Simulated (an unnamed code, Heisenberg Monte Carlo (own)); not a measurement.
# Ti3Sn: a mean-field model with two kinds of site, by hand

Given the couplings of Ti3Sn, at what temperature do the two kinds of site order in mean field, and which carries the larger order?

Program: the unnamed code. Level of theory: PBEsol; plane-wave spin-polarised DFT, collinear, default PAW files, exchange couplings from one run's states. Results are calculated unless marked as measured.

In doubt: couplings from runs with rigid moments are approximate, which bears on exchange couplings and what follows from them.

### 1. Set-up

It takes space group Fm-3m (No. 225, cubic). The conventional cell has a = 6.610 Å, b = 6.610 Å, c = 6.610 Å, α = 90.00°, β = 90.00°, γ = 90.00°. Ti has 4 Ti at 2.86 Å and 4 Sn at 2.86 Å nearest. Nearest to Ti lie 8 Ti at 2.86 Å. Nearest to Sn lie 8 Ti at 2.86 Å. Farther neighbours are not listed.

### 2. Given

Input file input.yaml:

```yaml
crystal:
  lattice:
    - [0.0, 3.3052, 3.3052]
    - [3.3052, 0.0, 3.3052]
    - [3.3052, 3.3052, 0.0]
  atoms:
    - { symbol: Ti, position: [0.75, 0.75, 0.75], spin: 0.2 }
    - { symbol: Ti, position: [0.25, 0.25, 0.25], spin: 0.2 }
    - { symbol: Ti, position: [0.0, 0.0, 0.0], spin: 0.7 }
    - { symbol: Sn, position: [0.5, 0.5, 0.5] }
magnetization:
  spin_polarized: true
kpoints:
  mp_grid: { grid: [12, 12, 12] }
  band_path:
    path:
      - [0.0, 0.0, 0.0]
      - [0.5, 0.0, 0.5]
      - [0.625, 0.25, 0.625]
      - [0.375, 0.375, 0.75]
      - [0.0, 0.0, 0.0]
      - [0.5, 0.5, 0.5]
      - [0.5, 0.25, 0.75]
    npoints: 11
hamiltonian:
  xc: pbesol
scf:
  occupations: { method: fermi_dirac, width: 0.1 }
  lower_state_search: "off"
output:
  write_bands: true
  eigenstates:
    nscf_kmesh: { grid: [14, 14, 14] }
    top_band: c50
    exchange_couplings: { magnetic: [{ species: Ti }] }
checkpoint:
  read: ground.run
```

Started as:

```sh
$ dft run input.yaml --threads 2 --pin off --max-ram 5120MiB --backend cpu --events-out ev --progress --plain --runs-dir out
```

Numbers of over 12 decimals in the logs are rounded to 6 here.

Output:

```text
[...]
k-point 0 ↑: bands = [... 21 lower, 12.1731, 12.1731, 13.4552, 13.4552, 13.4552, 15.5764, 15.7935, 15.7935, ... 2 higher]
  k-point 1 ↑: bands = [... 21 lower, 12.2600, 12.2600, 13.4048, 13.4391, 13.4391, 15.5764, 15.6960, 15.6960, ... 2 higher]
  k-point 2 ↑: bands = [... 21 lower, 12.4769, 12.4769, 13.2555, 13.4009, 13.4009, 15.1964, 15.4624, 15.4624, ... 2 higher]
  k-point 71 ↓: bands = [... 21 lower, 12.5034, 13.3677, 13.3677, 14.0377, 14.4212, 14.4212, 14.5004, 15.3929, ... 2 higher]
[key lines of the parts left out:]
SCF converged after 2 iterations
Magnetization: 1.2451 μB (25.6225 up, 24.3775 down)
Free energy (F): -13372.442709 eV
Fermi energy:    13.824611 eV
```

Elapsed: 1.7 min, on 2 threads of Arm Neoverse V1, shared host; peak memory 0.82 GiB; 3.4 min of CPU time.

No rotation is typed; constrained moments failed or did not fit here, and the run fell back to rigid ones.

This run about the ferromagnetic state, at rigid moments, gave the couplings below, with E = −Σ J_ij e_i·e_j over ordered pairs of unit vectors. The magnetic atoms fall into two kinds: Ti(A) (Ti1 and Ti2) and Ti(B) (Ti3). For one atom of each kind the table lists the shells whose term z × |J| reaches 5 % of the larger total from either end (a cut chosen so that the result stays within 4 % of the full sum); s is +1 for parallel and −1 for opposed moments in this state.

| from | to | distance (Å) | z | s | J (meV) | z s J (meV) |
| --- | --- | --- | --- | --- | --- | --- |
| Ti(A) | Ti(B) | 2.86 | 4 | +1 | 2.58 | 10.3 |
| Ti(A) | Ti(B) | 5.48 | 12 | +1 | 0.0903 | 1.08 |
| Ti(B) | Ti(A) | 2.86 | 8 | +1 | 2.58 | 20.6 |
| Ti(B) | Ti(A) | 5.48 | 24 | +1 | 0.0903 | 2.17 |
| Ti(B) | Ti(B) | 4.67 | 12 | +1 | 0.838 | 10.1 |
| Ti(B) | Ti(B) | 8.10 | 24 | +1 | 0.143 | 3.43 |

### 3. The molecular fields

Let m_A and m_B be the thermal means along each atom's own direction. Each pair counts twice, so an atom of kind a feels h_a = 2 Σ_b M_ab m_b, with M_ab the sum of z s J from a to the atoms of kind b. For classical unit spins m_a ≈ h_a/(3 k_BT) near the transition, so order sets in where k_BT = (2/3) λ, with λ the largest eigenvalue of M.

| M (meV) | to Ti(A) | to Ti(B) |
| --- | --- | --- |
| from Ti(A) | 0 | 11.40 |
| from Ti(B) | 22.81 | 13.49 |

λ = (M_AA + M_BB)/2 + √[((M_AA − M_BB)/2)² + M_AB M_BA] = 6.744 + √[(-6.744)² + 260.1] = 24.2 meV, so T = 2 × 24.22 / (3 × 0.08617) = 187 K. The program, with all shells, gives 188 K.

### 4. Results

```json
{"largest eigenvalue of M": "24.2 meV", "mean-field temperature by hand": "187 K", "mean-field temperature of the program": "188 K"}
```

**Reading.** The 2 × 2 matrix gives a mean-field temperature of 187 K, 0.32 % from the program's value. The eigenvector has m_B/m_A = 2.1: just below the transition Ti(B) carries the larger order. With fluctuations the other estimates are 145 K by Tyablikov, 141 K by Monte Carlo (own code), smoothed heat-capacity peak and 158 K by its susceptibility peak.

What this leaves open: On simple test lattices, Monte Carlo cells of this size put the heat-capacity peak about 5 % under the transition. This exercise is set only for crystals whose listed pairs give the program's mean-field value within 4 %, so that agreement is no test of the method. Temperatures are for classical spins of fixed length. Couplings at rigid moments can miss size and sign. Moments collapsed or turned in other starts, so a Heisenberg model is a rough guide here. The cell is a computed entry of a database, at its computed volume; whether it is the phase that this substance takes at low temperature was not checked, so the results belong to this structure alone. The program's own search for lower states was off in the run that this rests on.

[Logs and program files are shortened in this print: banners, set-up blocks, solver, clock and traceback lines can be left out without a mark of their own.]

[Logs are printed without paths, hosts, clocks, repeated set-up lines and the standing remarks that a program may print on its own settings, such as how far it seeks lower states.]

[Hosts, paths, dates, database ids (printed as entryN), source tags and the programs' standing remarks are cut or masked in the printed files.]

[Where a cell is said to come from a database of computed structures, the database is the Materials Project.]
